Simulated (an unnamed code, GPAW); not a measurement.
## Accuracy in the optics of GaSe (model structure)

Aim: to see which settings the spectrum of GaSe (model structure) depends on. The cell was made here by substitution or stacking, whether or not such a phase is known. The cell is first relaxed with the unnamed code.

Calculated with GPAW 26.7.0; DFT, PBE, plane-wave PAW (GPAW data sets), scalar-relativistic, RPA, optical limit.

Most raw output is cut from this account.

### 1. Starting point

The cell holds 4 atoms: 2 Se and 2 Ga. Cell: a = 3.818 Å, b = 3.818 Å, c = 33.478 Å, α = 90.0°, β = 90.0°, γ = 60.0°. All S replaced by Se in a single layer of GaS. Vacuum lies along c. The height across the vacuum is the one that the program set for its solve, not the one typed.

### 2. Relaxation

The structure was built or cut out here, so it is relaxed before any spectrum is computed.

This step: DFT, PBE, plane-wave PAW, default files, scalar-relativistic, relaxation (unnamed code).

input.yaml

```yaml
crystal:
  lattice:
    - [3.8179625987, 0.0, 0.0]
    - [1.9089812993, 3.3064526011, 0.0]
    - [0.0, 0.0, 20.56739631]
  atoms:
    - { symbol: Se, position: [0.0, 0.0, 0.61763827] }
    - { symbol: Se, position: [0.3333333333, 0.3333333333, 0.38236173] }
    - { symbol: Ga, position: [0.6666666667, 0.6666666667, 0.56274955] }
    - { symbol: Ga, position: [0.6666666667, 0.6666666667, 0.43725045] }
  periodic: [true, true, false]
kpoints:
  mp_grid: { grid: [7, 7, 1] }
scf:
  occupations: { method: fermi_dirac, width: 0.05 }
hamiltonian:
  xc: pbe
output:
  forces: true
  stress: true
relax:
  f_tol: 0.02
  max_steps: 50
  cell: {}
```

The run is started by

```bash
> dft run input.yaml --threads 1 --pin off --max-ram 4096MiB --backend cpu --events-out ev --progress --plain --runs-dir out
```

The job ended after 34 s (1 thread of Arm Neoverse V1, shared host; peak memory 0.58 GiB).

With the open boundary the program solves in a cell lengthened to 33.5 Å along the normal; volumes below are of that cell.

Relaxation path:

| step | energy less that of the first step (eV) | largest force component (eV/Å) | volume (Å³) |
| --- | --- | --- | --- |
| 1 | 0.0000 | 0.8779 | 422.62 |
| 2 | -0.0459 | 0.2574 | 421.81 |
| 3 | -0.0498 | 0.0414 | 424.07 |
| 4 | -0.0499 | 0.0058 | 424.53 |
| 5* | -0.0500 | 0.0058 | 424.53 |

Relaxation steps marked * repeat the geometry before them on a plane-wave basis chosen anew for their cell, so energy and pressure can jump there.

The run keeps the 12 symmetry operations that it works with, so distortions that break them were not tested.

| cell as run | before | after | change |
| --- | --- | --- | --- |
| a (Å) | 3.818 | 3.827 | +0.2 % |
| b (Å) | 3.818 | 3.827 | +0.2 % |

The atoms that moved most (Å, along periodic axes as changes of fractional coordinates times the final cell, across vacuum about the mean position):

| atom | dx | dy | dz | length |
| --- | --- | --- | --- | --- |
| Ga3 | 0.000 | 0.000 | -0.060 | 0.060 |
| Ga4 | 0.000 | 0.000 | 0.060 | 0.060 |
| Se2 | 0.000 | 0.000 | 0.025 | 0.025 |
| Se1 | 0.000 | 0.000 | -0.025 | 0.025 |

Final coordinates:

```xyz
4
Lattice="3.8266 0.0000 0.0000 1.9133 3.3139 0.0000 0.0000 0.0000 33.4781" Properties=species:S:1:pos:R:3
Se    0.0000    0.0000   12.6782
Se    1.9133    1.1046    7.8892
Ga    3.8266    2.2093   11.5144
Ga    3.8266    2.2093    9.0530
```

The relaxation ends with a largest force component of 0.0058 eV/Å.

### 3. Ground state

First the ground state: is it a metal or has it a gap?

This step: DFT, PBE, plane-wave PAW (GPAW data sets), scalar-relativistic, ground state (GPAW 26.7.0).

The cell differs from the one that the last finished run ended in (c 33.478 → 20.567 Å).

gs.py

```python
from ase import Atoms
from ase.dft.bandgap import bandgap
from gpaw import GPAW, PW, FermiDirac

atoms = Atoms(['Se', 'Se', 'Ga', 'Ga'],
              cell=[[3.826552926730, 0.000000000029, 0.000000000000],
                    [1.913276463340, 3.313892043488, 0.000000000000],
                    [0.000000000000, 0.000000000000, 20.567396310000]],
              scaled_positions=[[0.000000000000, 0.000000000000, 0.616420232600],
                                [0.333333333333, 0.333333333333, 0.383579767400],
                                [0.666666666667, 0.666666666667, 0.559839746600],
                                [0.666666666667, 0.666666666667, 0.440160253400]],
              pbc=[True, True, False])
atoms.calc = GPAW(mode=PW(500), xc='PBE', kpts={'size': (7, 7, 1), 'gamma': True},
                  occupations=FermiDirac(0.05), maxiter=150, txt='gs.txt')
print('energy (eV)', atoms.get_potential_energy())
print('Fermi level (eV)', atoms.calc.get_fermi_level())
print('valence electrons', atoms.calc.get_number_of_electrons())
print('gap (eV)', bandgap(atoms.calc, output=None)[0])
print('direct gap (eV)', bandgap(atoms.calc, direct=True, output=None)[0])
atoms.calc.write('gs.gpw')
```

The run is started by

```bash
> OMP_NUM_THREADS=1 python gs.py
```

This step gave:

- energy: -15.16 eV
- Fermi energy: -1.232 eV
- gap on the k-mesh: 1.676 eV
- direct gap on the mesh: 1.771 eV
- electrons: 18

There is a gap, 1.68 eV on this mesh (points off the mesh can give less), so no carriers' term is needed.

### 4. Bands for the response

At the fixed density, many empty bands are solved on the mesh of the response, since the spectrum sums over them.

This step: DFT, PBE, plane-wave PAW (GPAW data sets), scalar-relativistic, bands at fixed density (GPAW 26.7.0).

nscf.py

```python
from ase.dft.bandgap import bandgap
from gpaw import GPAW, FermiDirac

calc = GPAW('gs.gpw').fixed_density(kpts={'size': (24, 24, 1), 'gamma': True}, nbands=60, convergence={'bands': 54},
                                    occupations=FermiDirac(0.001), txt='nscf.txt')
print('gap (eV)', bandgap(calc, output=None)[0])
print('direct gap (eV)', bandgap(calc, direct=True, output=None)[0])
print('top band over the Fermi level (eV)', min(calc.get_eigenvalues(kpt=k)[53] for k in range(len(calc.get_ibz_k_points()))) - calc.get_fermi_level())
calc.write('full.gpw', mode='all')
```

The run is started by

```bash
> OMP_NUM_THREADS=1 python nscf.py
```

Read-outs, printed or worked out from the files:

```
gap on the k-mesh : 1.669 eV
```

### 5. Dielectric function, RPA

Local fields let the induced charge screen the field inside the cell, which as a rule lowers ε, most along directions where the density is uneven.

This step: DFT, PBE, plane-wave PAW (GPAW data sets), scalar-relativistic, RPA, optical limit (GPAW 26.7.0).

df.py

```python
from gpaw.response.df import DielectricFunction

df = DielectricFunction('full.gpw', frequencies={'type': 'nonlinear', 'domega0': 0.03, 'omega2': 8},
                        ecut=50,
                        eta=0.05,
                        nbands=54,
                        truncation='2D',
                        txt='df.txt')
for direction in ['x', 'z']:
    df.get_polarizability(xc='RPA', direction=direction, filename=f'df_{direction}.csv')
```

The run is started by

```bash
> OMP_NUM_THREADS=1 python df.py
```

Numbers from this step:

- static polarisability along x: 4.101 Å

The absorbance of the free sheet, E ∥ x has structure finer than the step of the table below, so its rows give means over 0.5 eV, whole bins alone (the curve runs from 0 to 17.7 eV). Peaks (eV: height): 4.02: 22.9, 5.42: 24.5, 9.68: 9.07.

Sum at mesh points, not converged in k; values under the direct gap are tails of Lorentzian lines. The absorbance of the free sheet, E ∥ x by photon energy; means over each step:

| photon energy (eV) | absorbance of the free sheet, E ∥ x (%) |
| --- | --- |
| 0.5 | 0.00385 |
| 1.0 | 0.0166 |
| 1.5 | 0.0489 |
| 2.0 | 0.234 |
| 2.5 | 2.41 |
| 3.0 | 4.42 |
| 3.5 | 7.41 |
| 4.0 | 16.4 |
| 4.5 | 14.6 |
| 5.0 | 21.8 |
| 5.5 | 23.7 |
| 6.0 | 17.1 |
| 6.5 | 10.8 |
| 7.0 | 9.61 |
| 7.5 | 8.91 |
| 8.0 | 6.40 |
| 8.5 | 7.74 |
| 9.0 | 7.11 |
| 9.5 | 7.75 |
| 10.0 | 7.64 |
| 10.5 | 6.77 |
| 11.0 | 6.43 |
| 11.5 | 5.40 |
| 12.0 | 4.43 |
| 12.5 | 3.70 |
| 13.0 | 3.17 |
| 13.5 | 3.30 |
| 14.0 | 2.77 |
| 14.5 | 2.43 |
| 15.0 | 2.26 |
| 15.5 | 2.28 |
| 16.0 | 2.88 |
| 16.5 | 2.68 |
| 17.0 | 2.53 |

### 6. Broadening, 0.02 eV

The broadening is typed; it stands in for lifetimes and for the finite mesh, and it sets peak heights.

df.py

```python
from gpaw.response.df import DielectricFunction

df = DielectricFunction('full.gpw', frequencies={'type': 'nonlinear', 'domega0': 0.03, 'omega2': 8},
                        ecut=50,
                        eta=0.02,
                        nbands=54,
                        truncation='2D',
                        txt='df.txt')
for direction in ['x']:
    df.get_polarizability(xc='RPA', direction=direction, filename=f'df_{direction}.csv')
```

The run is started by

```bash
> OMP_NUM_THREADS=1 python df.py
```

The absorbance of the free sheet has structure finer than the step of the table below, so its rows give means over 0.5 eV, whole bins alone (the curve runs from 0 to 17.7 eV). Peaks (eV: height): base run 4.02: 22.9, 5.42: 24.5, 9.68: 9.07; broadening, 0.02 eV 3.64: 15.3, 4.02: 27.2, 4.42: 17.3, 4.89: 25.1, 5.37: 25.5, 5.97: 21.0, 6.66: 12.4.

The runs together. Table of absorbance of the free sheet by photon energy; means over each step:

| photon energy (eV) | base run (%) | broadening, 0.02 eV (%) |
| --- | --- | --- |
| 0.5 | 0.00385 | 0.00154 |
| 1.0 | 0.0166 | 0.00663 |
| 1.5 | 0.0489 | 0.0196 |
| 2.0 | 0.234 | 0.115 |
| 2.5 | 2.41 | 2.35 |
| 3.0 | 4.42 | 4.47 |
| 3.5 | 7.41 | 7.06 |
| 4.0 | 16.4 | 16.6 |
| 4.5 | 14.6 | 14.4 |
| 5.0 | 21.8 | 22.1 |
| 5.5 | 23.7 | 24.2 |
| 6.0 | 17.1 | 17.1 |
| 6.5 | 10.8 | 10.5 |
| 7.0 | 9.61 | 9.42 |
| 7.5 | 8.91 | 8.96 |
| 8.0 | 6.40 | 6.15 |
| 8.5 | 7.74 | 7.77 |
| 9.0 | 7.11 | 7.04 |
| 9.5 | 7.75 | 7.81 |
| 10.0 | 7.64 | 7.61 |
| 10.5 | 6.77 | 6.71 |
| 11.0 | 6.43 | 6.45 |
| 11.5 | 5.40 | 5.37 |
| 12.0 | 4.43 | 4.40 |
| 12.5 | 3.70 | 3.65 |
| 13.0 | 3.17 | 3.09 |
| 13.5 | 3.30 | 3.29 |
| 14.0 | 2.77 | 2.71 |
| 14.5 | 2.43 | 2.38 |
| 15.0 | 2.26 | 2.22 |
| 15.5 | 2.28 | 2.22 |
| 16.0 | 2.88 | 2.91 |
| 16.5 | 2.68 | 2.66 |
| 17.0 | 2.53 | 2.51 |

The static polarisability stays at 4.10 Å.

### 7. Scissors of 1 eV

The gap is opened by hand; the transitions move up and the static response falls.

Edit df.py of step 6 so:

```diff
@@ -4,5 +4,6 @@
                         ecut=50,
-                        eta=0.02,
+                        eta=0.05,
                         nbands=54,
                         truncation='2D',
+                        eshift=1,
                         txt='df.txt')
```

The run is started by

```bash
> OMP_NUM_THREADS=1 python df.py
```

Numbers from this step:

| Property | Result |
| --- | --- |
| static polarisability along x | 3.418 Å |

The absorbance of the free sheet has structure finer than the step of the table below, so its rows give means over 0.5 eV, whole bins alone (the curve runs from 0 to 17.7 eV). Peaks (eV: height): base run 4.02: 22.9, 5.42: 24.5, 9.68: 9.07; scissors of 1 eV 5.03: 26.9, 6.60: 27.4, 10.66: 10.0.

The runs together. Table of absorbance of the free sheet by photon energy; means over each step:

| photon energy (eV) | base run (%) | scissors of 1 eV (%) |
| --- | --- | --- |
| 0.5 | 0.00385 | 0.00191 |
| 1.0 | 0.0166 | 0.00768 |
| 1.5 | 0.0489 | 0.0192 |
| 2.0 | 0.234 | 0.0413 |
| 2.5 | 2.41 | 0.0895 |
| 3.0 | 4.42 | 0.354 |
| 3.5 | 7.41 | 3.34 |
| 4.0 | 16.4 | 5.81 |
| 4.5 | 14.6 | 9.28 |
| 5.0 | 21.8 | 19.7 |
| 5.5 | 23.7 | 17.2 |
| 6.0 | 17.1 | 25.0 |
| 6.5 | 10.8 | 26.8 |
| 7.0 | 9.61 | 19.5 |
| 7.5 | 8.91 | 12.4 |
| 8.0 | 6.40 | 10.9 |
| 8.5 | 7.74 | 10.1 |
| 9.0 | 7.11 | 7.22 |
| 9.5 | 7.75 | 8.65 |
| 10.0 | 7.64 | 7.94 |
| 10.5 | 6.77 | 8.59 |
| 11.0 | 6.43 | 8.49 |
| 11.5 | 5.40 | 7.50 |
| 12.0 | 4.43 | 7.08 |
| 12.5 | 3.70 | 5.95 |
| 13.0 | 3.17 | 4.88 |
| 13.5 | 3.30 | 4.05 |
| 14.0 | 2.77 | 3.48 |
| 14.5 | 2.43 | 3.60 |
| 15.0 | 2.26 | 3.02 |
| 15.5 | 2.28 | 2.64 |
| 16.0 | 2.88 | 2.45 |
| 16.5 | 2.68 | 2.48 |
| 17.0 | 2.53 | 3.12 |

The static polarisability goes from 4.10 to 3.42 Å.

### 8. Another setting tried

In this try the input is made faulty on purpose, to show what that does.

Edit df.py of step 7 so:

```diff
@@ -4,6 +4,5 @@
                         ecut=50,
-                        eta=0.05,
+                        eta=2.0,
                         nbands=54,
                         truncation='2D',
-                        eshift=1,
                         txt='df.txt')
```

The run is started by

```bash
> OMP_NUM_THREADS=1 python df.py
```

The run finished. A setting was moved off its sound value on purpose, so it serves as a test and not as the result.

The fault put into the input: a broadening of electronvolts.

The cure is to go back to the base run's input.

The static polarisability goes from 4.10 to 3.44 Å. The lines are 2 eV wide here and 0.05 eV there, which moves peaks by itself.

The absorbance of the free sheet has structure finer than the step of the table below, so its rows give means over 0.5 eV, whole bins alone (the curve runs from 0 to 17.7 eV). Peaks (eV: height): sound run 4.02: 22.9, 5.42: 24.5, 9.68: 9.07; this run 5.97: 10.7.

The runs together. Absorbance of the free sheet against photon energy; means over each step:

| photon energy (eV) | sound run (%) | this run (%) |
| --- | --- | --- |
| 0.5 | 0.00385 | 0.0915 |
| 1.0 | 0.0166 | 0.357 |
| 1.5 | 0.0489 | 0.835 |
| 2.0 | 0.234 | 1.57 |
| 2.5 | 2.41 | 2.60 |
| 3.0 | 4.42 | 3.91 |
| 3.5 | 7.41 | 5.45 |
| 4.0 | 16.4 | 7.05 |
| 4.5 | 14.6 | 8.53 |
| 5.0 | 21.8 | 9.70 |
| 5.5 | 23.7 | 10.4 |
| 6.0 | 17.1 | 10.6 |
| 6.5 | 10.8 | 10.5 |
| 7.0 | 9.61 | 10.0 |
| 7.5 | 8.91 | 9.54 |
| 8.0 | 6.40 | 9.03 |
| 8.5 | 7.74 | 8.57 |
| 9.0 | 7.11 | 8.17 |
| 9.5 | 7.75 | 7.80 |
| 10.0 | 7.64 | 7.44 |
| 10.5 | 6.77 | 7.06 |
| 11.0 | 6.43 | 6.67 |
| 11.5 | 5.40 | 6.26 |
| 12.0 | 4.43 | 5.85 |
| 12.5 | 3.70 | 5.45 |
| 13.0 | 3.17 | 5.08 |
| 13.5 | 3.30 | 4.75 |
| 14.0 | 2.77 | 4.46 |
| 14.5 | 2.43 | 4.21 |
| 15.0 | 2.26 | 4.00 |
| 15.5 | 2.28 | 3.83 |
| 16.0 | 2.88 | 3.69 |
| 16.5 | 2.68 | 3.57 |
| 17.0 | 2.53 | 3.46 |

### 9. Tetrahedron sum

Tetrahedron integration interpolates energies linearly between mesh points.

Edit df.py of step 8 so:

```diff
@@ -4,5 +4,6 @@
                         ecut=50,
-                        eta=2.0,
+                        eta=0.05,
                         nbands=54,
                         truncation='2D',
+                        integrationmode='tetrahedron integration',
                         txt='df.txt')
```

The run is started by

```bash
> OMP_NUM_THREADS=1 python df.py
```

Read-outs, printed or worked out from the files:

- static polarisability along x: 4.167 Å

The tetrahedron sum gives smoother curves; where it departs from the point sum, at least one of the two isn't converged on this mesh.

The absorbance of the free sheet has structure finer than the step of the table below, so its rows give means over 0.5 eV, whole bins alone (the curve runs from 0 to 17.7 eV). Peaks (eV: height): base run 4.02: 22.9, 5.42: 24.5, 9.68: 9.07; tetrahedron sum 3.98: 21.5, 5.61: 25.6.

The runs together. Absorbance of the free sheet against photon energy; means over each step:

| photon energy (eV) | base run (%) | tetrahedron sum (%) |
| --- | --- | --- |
| 0.5 | 0.00385 | 0.00387 |
| 1.0 | 0.0166 | 0.0166 |
| 1.5 | 0.0489 | 0.0480 |
| 2.0 | 0.234 | 0.175 |
| 2.5 | 2.41 | 2.38 |
| 3.0 | 4.42 | 4.66 |
| 3.5 | 7.41 | 7.34 |
| 4.0 | 16.4 | 17.4 |
| 4.5 | 14.6 | 15.1 |
| 5.0 | 21.8 | 21.5 |
| 5.5 | 23.7 | 23.7 |
| 6.0 | 17.1 | 17.9 |
| 6.5 | 10.8 | 10.8 |
| 7.0 | 9.61 | 9.97 |
| 7.5 | 8.91 | 8.82 |
| 8.0 | 6.40 | 6.79 |
| 8.5 | 7.74 | 7.87 |
| 9.0 | 7.11 | 7.37 |
| 9.5 | 7.75 | 7.84 |
| 10.0 | 7.64 | 7.66 |
| 10.5 | 6.77 | 6.80 |
| 11.0 | 6.43 | 6.41 |
| 11.5 | 5.40 | 5.42 |
| 12.0 | 4.43 | 4.52 |
| 12.5 | 3.70 | 3.81 |
| 13.0 | 3.17 | 3.14 |
| 13.5 | 3.30 | 3.28 |
| 14.0 | 2.77 | 2.77 |
| 14.5 | 2.43 | 2.40 |
| 15.0 | 2.26 | 2.29 |
| 15.5 | 2.28 | 2.28 |
| 16.0 | 2.88 | 2.85 |
| 16.5 | 2.68 | 2.62 |
| 17.0 | 2.53 | 2.54 |

The static polarisability goes from 4.10 to 4.17 Å.

### 10. Fewer bands

How many empty bands does the window need?

Edit df.py of step 9 so:

```diff
@@ -5,5 +5,4 @@
                         eta=0.05,
-                        nbands=54,
+                        nbands=24,
                         truncation='2D',
-                        integrationmode='tetrahedron integration',
                         txt='df.txt')
```

The run is started by

```bash
> OMP_NUM_THREADS=1 python df.py
```

Numbers from this step:

```
static polarisability along x : 4.070 Å
```

The runs together. Absorbance of the free sheet against photon energy; read off at these points:

| photon energy (eV) | base run (%) | fewer bands (%) |
| --- | --- | --- |
| 0.00 | 0 | 0 |
| 0.50 | 0.00350 | 0.00349 |
| 1.00 | 0.0159 | 0.0158 |
| 1.50 | 0.0465 | 0.0464 |
| 2.00 | 0.160 | 0.159 |
| 2.50 | 3.10 | 3.10 |
| 3.00 | 3.19 | 3.17 |
| 3.50 | 5.33 | 5.30 |
| 4.00 | 21.5 | 21.3 |
| 4.42 | 15.6 | 15.5 |
| 4.50 | 13.8 | 13.6 |
| 4.93 | 23.2 | 22.7 |
| 5.00 | 22.0 | 21.6 |
| 5.42 | 24.5 | - |
| 5.50 | 23.5 | - |
| 6.00 | 18.3 | - |
| 6.50 | 10.1 | - |
| 7.00 | 9.88 | - |
| 7.44 | 10.1 | - |
| 7.50 | 9.25 | - |
| 8.00 | 5.63 | - |
| 8.50 | 8.30 | - |
| 9.00 | 6.35 | - |
| 9.50 | 6.77 | - |
| 10.00 | 7.90 | - |
| 10.50 | 7.10 | - |
| 11.00 | 6.55 | - |
| 11.50 | 5.37 | - |
| 12.00 | 4.25 | - |
| 12.50 | 3.53 | - |
| 13.00 | 2.94 | - |
| 13.50 | 3.48 | - |
| 14.00 | 2.83 | - |
| 14.50 | 2.45 | - |
| 15.00 | 2.27 | - |
| 15.50 | 2.28 | - |
| 16.00 | 3.04 | - |
| 16.50 | 2.65 | - |
| 17.00 | 2.45 | - |
| 17.50 | 2.57 | - |

The static polarisability goes from 4.10 to 4.07 Å.

### 11. Result

Missteps, static runs and runs along another axis are left out of this table.

The runs compared:

| no. | run | static polarisability along x (Å) |
| --- | --- | --- |
| 1 | dielectric function, RPA | 4.101 |
| 2 | broadening, 0.02 eV | 4.101 |
| 3 | scissors of 1 eV | 3.418 |
| 4 | tetrahedron sum | 4.167 |
| 5 | fewer bands | 4.070 |

### 12. Summary of results

* static polarisability along x: 4.10 Å

**Reading.** The static polarisability, missteps apart, moves most in “scissors of 1 eV” (-17 %) and “tetrahedron sum” (+2 %). It changes by under 1 % in “fewer bands” and “broadening, 0.02 eV”. On the mesh the gap is 1.67 eV and the least direct gap 1.77 eV, so on this mesh the band edges lie at different points. Across the runs of step 11 the static polarisability along x runs from 3.42 Å (scissors of 1 eV) to 4.17 Å (tetrahedron sum). Excitons and phonon-assisted transitions are missing; PBE gaps are as a rule too small, which pulls the onset down and the polarisability up. The curves end at 18 eV, about where the summed bands run out. GPAW gives the polarisability directly, with the Coulomb interaction cut off across the sheet. In the base run the sum runs over mesh points 0.08 Å⁻¹ apart with no interpolation, so peaks are partly noise of the mesh and static values carry its error.

[Machine, clock and banner lines and Python warnings are left out of the logs.]

[Logs are printed without paths, hosts, clocks, repeated set-up lines and the standing remarks that a program may print on its own settings, such as how far it seeks lower states.]

[Hosts, paths, dates, database ids (printed as entryN), source tags and the programs' standing remarks are cut or masked in the printed files.]
